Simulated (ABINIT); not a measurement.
Two runs on Ca2Pb (Fm-3m).

```xyz
3
Lattice="0.0000 3.8016 3.8016 3.8016 0.0000 3.8016 3.8016 3.8016 0.0000" Properties=species:S:1:pos:R:3 pbc="T T T"
Ca    5.7024    5.7024    5.7024
Ca    1.9008    1.9008    1.9008
Pb    0.0000    0.0000    0.0000
```

The cell and positions are those that the Materials Project relaxed with its own functionals (PBE, PBE+U or r2SCAN), kept fixed. Spin-orbit coupling is left out unless a run names it.

The first (ABINIT, G0W0 on LDA, norm-conserving files, 2×2×2 mesh, 89 bands, screening to 106.1 eV, Godby-Needs plasmon pole) moved the gap on the mesh from 0.67 eV to 1.21 eV.

Q: What gap does the second give (ABINIT, evGW0 on LDA, norm-conserving files, 2×2×2 mesh, 89 bands, screening to 106.1 eV, Godby-Needs plasmon pole, carried to self-consistency)?

1.30 eV, that is +0.09 eV from the first. Updating the levels in G widens the gap a little.

The 2×2×2 mesh is coarse for this cell, which bears on the long-range parts of exchange and screening.

Where an edge is built on 6p states of lead, bismuth or thallium, scalar-relativistic gaps usually stand too wide, by a few tenths to over one eV.

Measured cost of this study's runs, whether or not they are used above (ABINIT, LDA, Ca2Pb, 3 atoms, cutoff 30 Ha), all on 4 MPI ranks of Arm Neoverse N1, shared host:

| run | k-mesh | bands | screening cutoff | frequencies | runs | wall time |
| --- | --- | --- | --- | --- | --- | --- |
| SCF | 6×6×6 | – | – | – | 1 | 53 s |
| states at fixed density | 2×2×2 | 97 | – | – | 1 | 37 s |
| screening | 2×2×2 | 89 | 3.9 Ha | plasmon pole | 1 | 14 s |
| G0W0 self-energy | 2×2×2 | 89 | 3.9 Ha | plasmon pole | 1 | 15 s |
| evGW0 self-energy, one cycle | 2×2×2 | 89 | 3.9 Ha | plasmon pole | 3 | 32 s each |

Each time is that of one step. Some steps read the files of earlier runs, which need not all be listed here.

[Paths, hosts, dates, memory and timing lines, banners, echoed tables and standing remarks are left out of the program output.]

[Logs are printed without paths, hosts, clocks, repeated set-up lines and the standing remarks that a program may print on its own settings, such as how far it seeks lower states.]

[Runs of the session that timed out or met a known fault of the program may be left out.]

[Hosts, paths, dates, database ids (printed as entryN), source tags and the programs' standing remarks are cut or masked in the printed files.]

[G0W0 gaps are taken among the corrected bands and points alone; a level outside them can change the order at an edge.]

[Where the unnamed code stands beside ABINIT at settings called matched, ABINIT's density can come from a denser mesh and the files from another edition; pairs whose starting gaps differed by over 0.03 eV were left out, so agreement reads better than it is.]
